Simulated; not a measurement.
# Settings and their price: bare LaP nanowire along [001] (32 atoms)

The cell holds 32 atoms: 16 La and 16 P. Its edges and angles: a = 15.012 Å, b = 15.012 Å, c = 24.100 Å, α = 90.0°, β = 90.0°, γ = 90.0°. It derives from LaP (rock-salt). Square section of size parameter 3.53 Å cut from rock-salt LaP (a = 6.025 Å) along [001], 4 periods, 12 Å of vacuum; not relaxed, displaced by a Gaussian of 0.02 Å. Vacuum lies along a and b. The structure repeats along c.

Geometry: as built.

Reference run: Kohn-Sham DFT, PBE, PAW (set soft_2), plane waves, cutoff 420 eV, Γ point, fermi-dirac smearing of 0.025 eV.

- r.m.s. force component: 0.6323 eV/Å
- gap (highest filled to lowest empty level): 0.9692 eV
- SCF cycles: 9
- time: 11 s on 8 threads of AMD EPYC 9R45, shared host

Variants, in no order:
A. k-mesh 1×1×2
B. functional BLYP
C. support functions medium
D. JTH PAW set (840 eV)
E. functional RPBE

**Question.** Rank the variants by how far their forces lie from the reference's, least first.

C, A, D, E, B.

| variant | Δ force, r.m.s. (meV/Å) | share of r.m.s. force (%) |
| --- | --- | --- |
| C. support functions medium | 0.071 | 0.0112 |
| A. k-mesh 1×1×2 | 2.25 | 0.356 |
| D. JTH PAW set (840 eV) | 6.08 | 0.962 |
| E. functional RPBE | 76.2 | 12.0 |
| B. functional BLYP | 176 | 27.8 |

[Hosts, paths, dates, database ids (printed as entryN), source tags and the programs' standing remarks are cut or masked in the printed files.]
